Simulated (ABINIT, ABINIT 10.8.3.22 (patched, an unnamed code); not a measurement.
# Converging GW for RbBr (Pm-3m) in ABINIT

Wanted: a converged G0W0 gap of RbBr (Pm-3m), or an estimate of the limit.

Main program and level: ABINIT 10.8.3.22 (patched build); LDA and many-body steps on it, plane waves.

**1. Starting point**

It takes space group Pm-3m (No. 221, cubic). The conventional cell has a = 4.126 Å, b = 4.126 Å, c = 4.126 Å, α = 90.00°, β = 90.00°, γ = 90.00°. Nearest to Rb lie 8 Br at 3.57 Å. Br has 8 Rb at 3.57 Å nearest. Farther neighbours and most contacts between anions are not listed.

The cell and positions are those that the Materials Project relaxed with its own functionals (PBE, PBE+U or r2SCAN), kept fixed. This is not the form that RbBr usually takes at ambient conditions.

**2. Empty states on the mesh, 4×4×4 mesh, 134 bands**

This step: ABINIT 10.8.3.22 (patched build); DFT, LDA, plane waves, norm-conserving pseudopotentials.

The sums over transitions need many empty states on a uniform mesh; this step solves for them.

File run.abi:

```
acell 3*1.0 Angstrom
rprim 
  4.126077300000 0.000000000000 0.000000000000
  0.000000000000 4.126077300000 0.000000000000
  0.000000000000 0.000000000000 4.126077300000
ntypat 2
znucl 37 35
natom 2
typat 1 2
xred 
  0.000000000000 0.000000000000 0.000000000000
  0.500000000000 0.500000000000 0.500000000000
pp_dirpath "pseudos"
pseudos "Rb.upf, Br.upf"
ecut 18
ngkpt 4 4 4
nshiftk 1
shiftk 0 0 0
kptopt 1
chksymbreak 0
iscf -2
irdden 1
istwfk *1
nband 134
nbdbuf 12
tolwfr 1e-09
nstep 60
prtvol 0
indata_prefix "in"
outdata_prefix "out"
tmpdata_prefix "tmp"
```

Run with:

```bash
abinit run.abi > log
```

Numbers of over 12 decimals in the logs are rounded to 6 here.

The program printed:

```text
.Version 10.8.3.22 of ABINIT. v10.8.2 released Aug 2026.

 Symmetries : space group Pm -3 m (#221); Bravais cP (primitive cubic)
[... echo of the input left out ...]
== DATASET  1 ==================================================================
-   mpi_nproc: 1, omp_nthreads: -1 (-1 if OMP is not activated)

--- !DatasetInfo
iteration_state: {dtset: 1, }
dimensions: {natom: 2, nkpt: 10, mband: 134, nsppol: 1, nspinor: 1, nspden: 1, mpw: 1750, }
cutoff_energies: {ecut:  18.0, pawecutdg:  -1.0, }
[...]
2.70984    2.71176    2.71176    2.71176    2.71552    2.71552    2.71552    2.77437
   2.77437    2.77437    2.78240    2.78240    2.78240    2.79015    2.79015    2.86293
   2.98384    2.98512    2.98745    2.99216    2.99303    2.99443
 prteigrs : prtvol=0 or 1, do not print more k-points.

== END DATASET(S) ==============================================================
================================================================================

 -outvars: echo values of variables after computation  --------
            nband         134
             nkpt          10
          spgroup         221
 [... the other variables as echoed above ...]

 Calculation completed.
```

Elapsed: 62 s, on 1 MPI rank of Arm Neoverse V2, shared host; peak memory 0.09 GiB.

This step gave:

```yaml
gap: 3.673 eV
k_of_the_valence_top: 0.5, 0.5, 0
k_of_the_conduction_bottom: 0, 0, 0
least_direct_gap: 3.832 eV
k_points_computed: 10
lowest_point_of_the_top_converged_band_above_the_valence_top: 72.8661 eV
```

On this mesh the gap is 3.673 eV.

The density comes from a self-consistent run that is not shown.

**3. Screening, 4×4×4 mesh, 22 bands, screening to 62.6 eV**

The RPA dielectric matrix is built and inverted for each q.

This step: RPA screening on LDA, plane waves, norm-conserving pseudopotentials.

Edit run.abi of step 2 so:

```diff
@@ -20,10 +20,11 @@
 chksymbreak 0
-iscf -2
-irdden 1
 istwfk *1
-nband 134
-nbdbuf 12
-tolwfr 1e-09
-nstep 60
-prtvol 0
+occopt 1
+irdwfk 1
+optdriver 3
+nband 22
+ecuteps 2.3
+inclvkb 2
+awtr 1
+symchi 1
 indata_prefix "in"
```

Run with:

```bash
abinit run.abi > log
```

The program printed:

```text
.Version 10.8.3.22 of ABINIT. v10.8.2 released Aug 2026.

 Symmetries : space group Pm -3 m (#221); Bravais cP (primitive cubic)
[... echo of the input left out ...]
== DATASET  1 ==================================================================
-   mpi_nproc: 1, omp_nthreads: -1 (-1 if OMP is not activated)

--- !DatasetInfo
iteration_state: {dtset: 1, }
dimensions: {natom: 2, nkpt: 10, mband: 22, nsppol: 1, nspinor: 1, nspden: 1, mpw: 1750, }
cutoff_energies: {ecut:  18.0, pawecutdg:  -1.0, }
electrons: {nelect:   1.60000000E+01, charge:   0.00000000E+00, occopt:   1.00000000E+00, tsmear:   1.00000000E-02, }

 SCREENING: Calculation of the susceptibility and dielectric matrices

 Based on a program developped by R.W. Godby, V. Olevano, G. Onida, and L. Reining.
 Incorporated in ABINIT by V. Olevano, G.-M. Rignanese, and M. Torrent.
.Using double precision arithmetic ; gwpc =  8

[... cell and pseudopotentials left out ...]
--------------------------------------------------------------------------------

 ==== K-mesh for the wavefunctions ====
 Number of points in the irreducible wedge :    10
[... list of points left out ...]
 Together with 48 symmetry operations and time-reversal symmetry
 yields    64 points in the full Brillouin Zone.

 ==== Q-mesh for the screening function ====
 Number of points in the irreducible wedge :    10
[... list of points left out ...]
 Together with 48 symmetry operations and time-reversal symmetry
 yields    64 points in the full Brillouin Zone.

 setmesh: FFT mesh size selected  =    20x   20x   20
          total number of points  =         8000

 vcoul_init : cutoff-mode = AUXILIARY_FUNCTION
 q-points for optical limit:   1
     1)      0.000010    0.000020    0.000030

- screening: taking advantage of time-reversal symmetry
- Maximum band index for partially occupied states nbvw = 8
- Remaining bands to be divided among processors   nbcw = 14
- Number of bands treated by each node ~14

 Number of electrons calculated from density =   16.0000; Expected =   16.0000
 average of density, n =  0.033753
 r_s =    1.9196
 omega_plasma =   17.7219 [eV]

 calculating chi0 at frequencies [eV] :
  1    0.000000E+00    0.000000E+00
  2    0.000000E+00    1.772194E+01

--------------------------------------------------------------------------------
  q-point number  1        q = ( 0.000000, 0.000000, 0.000000) [r.l.u.]
--------------------------------------------------------------------------------
[... chi0 elements left out ...]
 For q-point:  0.000010 0.000020 0.000030
  dielectric constant =   2.8456
  dielectric constant without local fields =   3.3316

  Average fulfillment of the sum rule on Im[epsilon] for q-point    1 :     33.54  [%]
[... wings left out ...]
  q-point number  2        q = ( 0.250000, 0.000000, 0.000000) [r.l.u.]
--------------------------------------------------------------------------------
[... chi0 elements left out ...]
  Average fulfillment of the sum rule on Im[epsilon] for q-point    2 :     68.31  [%]

 [... 8 further q-points ...]
```

Elapsed: 4.7 s, on 1 MPI rank; peak memory 0.09 GiB.

Numbers from this step:

| Quantity | Value |
| --- | --- |
| ε∞ with local fields, on this mesh, along the program's q direction | 2.846 |
| the same without local fields | 3.332 |
| plasma frequency | 17.72 eV |
| plane waves in the screening matrix | 81 |

Local fields lower ε∞ by 15 %. On a Γ-centred mesh this coarse the value itself is usually too large, while a short band sum pulls it down.

**4. 22 bands, 62.6 eV**

The self-energy is evaluated for the states that the input lists, and the levels follow from it, in one-shot runs by the linearised quasiparticle equation.

This step: G0W0 on LDA, plane waves, norm-conserving pseudopotentials.

Edit run.abi of step 3 so:

```diff
@@ -23,8 +23,17 @@
 irdwfk 1
-optdriver 3
+optdriver 4
 nband 22
+gwcalctyp 0
+ecutsigx 18
+symsigma 1
+nkptgw 2
+kptgw 
+  0.5000000000 0.5000000000 0.0000000000
+  0.0000000000 0.0000000000 0.0000000000
+bdgw 
+  6 10
+  6 11
 ecuteps 2.3
-inclvkb 2
-awtr 1
-symchi 1
+irdscr 1
+ppmodel 1
 indata_prefix "in"
```

Run with:

```bash
abinit run.abi > log
```

The program printed:

```text
.Version 10.8.3.22 of ABINIT. v10.8.2 released Aug 2026.

 Symmetries : space group Pm -3 m (#221); Bravais cP (primitive cubic)
[... echo of the input left out ...]
== DATASET  1 ==================================================================
-   mpi_nproc: 1, omp_nthreads: -1 (-1 if OMP is not activated)

--- !DatasetInfo
iteration_state: {dtset: 1, }
dimensions: {natom: 2, nkpt: 10, mband: 22, nsppol: 1, nspinor: 1, nspden: 1, mpw: 1750, }
cutoff_energies: {ecut:  18.0, pawecutdg:  -1.0, }
electrons: {nelect:   1.60000000E+01, charge:   0.00000000E+00, occopt:   1.00000000E+00, tsmear:   1.00000000E-02, }

 SIGMA: Calculation of the GW corrections

 Based on a program developped by R.W. Godby, V. Olevano, G. Onida, and L. Reining.
 Incorporated in ABINIT by V. Olevano, G.-M. Rignanese, and M. Torrent.
.Using double precision arithmetic ; gwpc =  8

[... cell and pseudopotentials left out ...]
--------------------------------------------------------------------------------

 ==== K-mesh for the wavefunctions ====
 Number of points in the irreducible wedge :    10
[... list of points left out ...]
 Together with 48 symmetry operations and time-reversal symmetry
 yields    64 points in the full Brillouin Zone.

 ==== Q-mesh for screening function ====
 Number of points in the irreducible wedge :    10
[... list of points left out ...]
 Together with 48 symmetry operations and time-reversal symmetry
 yields    64 points in the full Brillouin Zone.

 vcoul_init : cutoff-mode = AUXILIARY_FUNCTION
 q-points for optical limit:   1
     1)      0.000010    0.000020    0.000030
 setmesh: FFT mesh size selected  =    30x   30x   30
          total number of points  =        27000

 Number of electrons calculated from density =   16.0000; Expected =   16.0000
 average of density, n =  0.033753
 r_s =    1.9196
 omega_plasma =   17.7219 [eV]

 === KS Band Gaps ===
  >>>> For spin  1
   Minimum direct gap =   3.8318 [eV], located at k-point      :   0.0000  0.0000  0.0000
   Fundamental gap    =   3.6730 [eV], Top of valence bands at :   0.5000  0.5000  0.0000
                                       Bottom of conduction at :   0.0000  0.0000  0.0000
 SIGMA fundamental parameters:
 PLASMON POLE MODEL  1
 number of plane-waves for SigmaX                 1743
 number of plane-waves for SigmaC and W             81
 number of plane-waves for wavefunctions          1743
 number of bands                                    22
 number of independent spin polarizations            1
 number of spinorial components                      1
 number of k-points in IBZ                          10
 number of q-points in IBZ                          10
 number of symmetry operations                      48
 number of k-points in BZ                           64
 number of q-points in BZ                           64
 number of frequencies for dSigma/dE                 9
 frequency step for dSigma/dE [eV]                0.25
 number of omega for Sigma on real axis              0
 max omega for Sigma on real axis  [eV]           0.00
 zcut for avoiding poles [eV]                     0.10

 EPSILON^-1 parameters (SCR file):
 dimension of the eps^-1 matrix on file             81
 dimension of the eps^-1 matrix used                81
 number of plane-waves for wavefunctions          1743
 number of bands                                    22
 number of q-points in IBZ                          10
 number of frequencies                               2
 number of real frequencies                          1
 number of imag frequencies                          1

 matrix elements of self-energy operator (all in [eV])

 Perturbative Calculation

--- !SelfEnergy_ee
iteration_state: {dtset: 1, }
kpoint     : [   0.500,    0.500,    0.000, ]
spin       : 1
KS_gap     :    4.993
QP_gap     :    7.657
Delta_QP_KS:    2.663
data: !SigmaeeData |
     Band     E0 <VxcDFT>   SigX SigC(E0)      Z dSigC/dE  Sig(E)    E-E0       E
        6  -1.140 -12.018 -16.113   2.829   0.809  -0.236 -13.043  -1.024  -2.164
        7  -1.140 -12.018 -16.113   2.829   0.809  -0.236 -13.043  -1.024  -2.164
        8  -0.062 -12.756 -16.559   2.790   0.818  -0.223 -13.584  -0.828  -0.890
        9   4.931  -7.756  -3.282  -2.358   0.867  -0.153  -5.920   1.835   6.767
       10   5.895  -8.394  -3.752  -2.289   0.866  -0.154  -6.355   2.038   7.933

--- !SelfEnergy_ee
iteration_state: {dtset: 1, }
kpoint     : [   0.000,    0.000,    0.000, ]
spin       : 1
KS_gap     :    3.832
QP_gap     :    6.337
Delta_QP_KS:    2.505
data: !SigmaeeData |
     Band     E0 <VxcDFT>   SigX SigC(E0)      Z dSigC/dE  Sig(E)    E-E0       E
        6  -0.221 -12.661 -16.491   2.782   0.817  -0.223 -13.518  -0.856  -1.077
        7  -0.221 -12.661 -16.491   2.782   0.817  -0.223 -13.518  -0.856  -1.077
        8  -0.221 -12.661 -16.491   2.782   0.817  -0.223 -13.518  -0.856  -1.077
        9   3.611  -7.954  -3.630  -2.419   0.866  -0.155  -6.306   1.649   5.260
       10   5.256  -7.801  -3.306  -2.286   0.867  -0.153  -5.886   1.915   7.171
       11   5.256  -7.801  -3.306  -2.286   0.867  -0.153  -5.886   1.915   7.171

== END DATASET(S) ==============================================================
================================================================================

 -outvars: echo values of variables after computation  --------
           etotal      0.0000000000E+00
            nband          22
             nkpt          10
          spgroup         221
 [... the other variables as echoed above ...]

 Calculation completed.
```

The job ended after 2.9 s (1 MPI rank; peak memory 0.11 GiB).

Numbers from this step:

| Item | Value |
| --- | --- |
| G0W0 gap on the points computed | 6.150 eV |
| starting gap on the mesh | 3.673 eV |
| k of the valence top | 0.5, 0.5, 0 |
| k of the conduction bottom | 0, 0, 0 |
| Z at the valence top | 0.818 |
| Z at the conduction bottom | 0.866 |
| least direct G0W0 gap on the computed points | 6.337 eV |

The gap on the mesh goes from 3.67 eV to 6.15 eV, a correction of +2.48 eV.

**5. Screening, 4×4×4 mesh, 54 bands, screening to 114.3 eV**

This step: RPA screening on LDA, plane waves, norm-conserving pseudopotentials.

Edit run.abi of step 4 so:

```diff
@@ -23,17 +23,8 @@
 irdwfk 1
-optdriver 4
-nband 22
-gwcalctyp 0
-ecutsigx 18
-symsigma 1
-nkptgw 2
-kptgw 
-  0.5000000000 0.5000000000 0.0000000000
-  0.0000000000 0.0000000000 0.0000000000
-bdgw 
-  6 10
-  6 11
-ecuteps 2.3
-irdscr 1
-ppmodel 1
+optdriver 3
+nband 54
+ecuteps 4.2
+inclvkb 2
+awtr 1
+symchi 1
 indata_prefix "in"
```

Run with:

```bash
abinit run.abi > log
```

The program printed:

```text
.Version 10.8.3.22 of ABINIT. v10.8.2 released Aug 2026.

 Symmetries : space group Pm -3 m (#221); Bravais cP (primitive cubic)
[... echo of the input left out ...]
== DATASET  1 ==================================================================
-   mpi_nproc: 1, omp_nthreads: -1 (-1 if OMP is not activated)

--- !DatasetInfo
iteration_state: {dtset: 1, }
dimensions: {natom: 2, nkpt: 10, mband: 54, nsppol: 1, nspinor: 1, nspden: 1, mpw: 1750, }
cutoff_energies: {ecut:  18.0, pawecutdg:  -1.0, }
electrons: {nelect:   1.60000000E+01, charge:   0.00000000E+00, occopt:   1.00000000E+00, tsmear:   1.00000000E-02, }

 SCREENING: Calculation of the susceptibility and dielectric matrices

 Based on a program developped by R.W. Godby, V. Olevano, G. Onida, and L. Reining.
 Incorporated in ABINIT by V. Olevano, G.-M. Rignanese, and M. Torrent.
.Using double precision arithmetic ; gwpc =  8

[... cell and pseudopotentials left out ...]
--------------------------------------------------------------------------------

 ==== K-mesh for the wavefunctions ====
 Number of points in the irreducible wedge :    10
[... list of points left out ...]
 Together with 48 symmetry operations and time-reversal symmetry
 yields    64 points in the full Brillouin Zone.

 ==== Q-mesh for the screening function ====
 Number of points in the irreducible wedge :    10
[... list of points left out ...]
 Together with 48 symmetry operations and time-reversal symmetry
 yields    64 points in the full Brillouin Zone.

 setmesh: FFT mesh size selected  =    24x   24x   24
          total number of points  =        13824

 vcoul_init : cutoff-mode = AUXILIARY_FUNCTION
 q-points for optical limit:   1
     1)      0.000010    0.000020    0.000030

- screening: taking advantage of time-reversal symmetry
- Maximum band index for partially occupied states nbvw = 8
- Remaining bands to be divided among processors   nbcw = 46
- Number of bands treated by each node ~46

 Number of electrons calculated from density =   16.0000; Expected =   16.0000
 average of density, n =  0.033753
 r_s =    1.9196
 omega_plasma =   17.7219 [eV]

 calculating chi0 at frequencies [eV] :
  1    0.000000E+00    0.000000E+00
  2    0.000000E+00    1.772194E+01

--------------------------------------------------------------------------------
  q-point number  1        q = ( 0.000000, 0.000000, 0.000000) [r.l.u.]
--------------------------------------------------------------------------------
[... chi0 elements left out ...]
 For q-point:  0.000010 0.000020 0.000030
  dielectric constant =   2.8544
  dielectric constant without local fields =   3.3887

  Average fulfillment of the sum rule on Im[epsilon] for q-point    1 :     68.51  [%]
[... wings left out ...]
  q-point number  2        q = ( 0.250000, 0.000000, 0.000000) [r.l.u.]
--------------------------------------------------------------------------------
[... chi0 elements left out ...]
  Average fulfillment of the sum rule on Im[epsilon] for q-point    2 :     86.91  [%]

 [... 8 further q-points ...]
```

Wall time 24 s (1 MPI rank); peak memory 0.19 GiB.

Numbers from this step:

```
ε∞ with local fields, on this mesh, along the program's q direction : 2.854
the same without local fields                                       : 3.389
plasma frequency                                                    : 17.72 eV
plane waves in the screening matrix                                 : 179
```

(Continued in part 2 of 2.)

[Paths, hosts, dates, memory and timing lines, banners, echoed tables and standing remarks are left out of the program output.]

[Logs are printed without paths, hosts, clocks, repeated set-up lines and the standing remarks that a program may print on its own settings, such as how far it seeks lower states.]

[Runs of the session that timed out or met a known fault of the program may be left out.]

[Hosts, paths, dates, database ids (printed as entryN), source tags and the programs' standing remarks are cut or masked in the printed files.]

[G0W0 gaps are taken among the corrected bands and points alone; a level outside them can change the order at an edge.]

[Where the unnamed code stands beside ABINIT at settings called matched, ABINIT's density can come from a denser mesh and the files from another edition; pairs whose starting gaps differed by over 0.03 eV were left out, so agreement reads better than it is.]
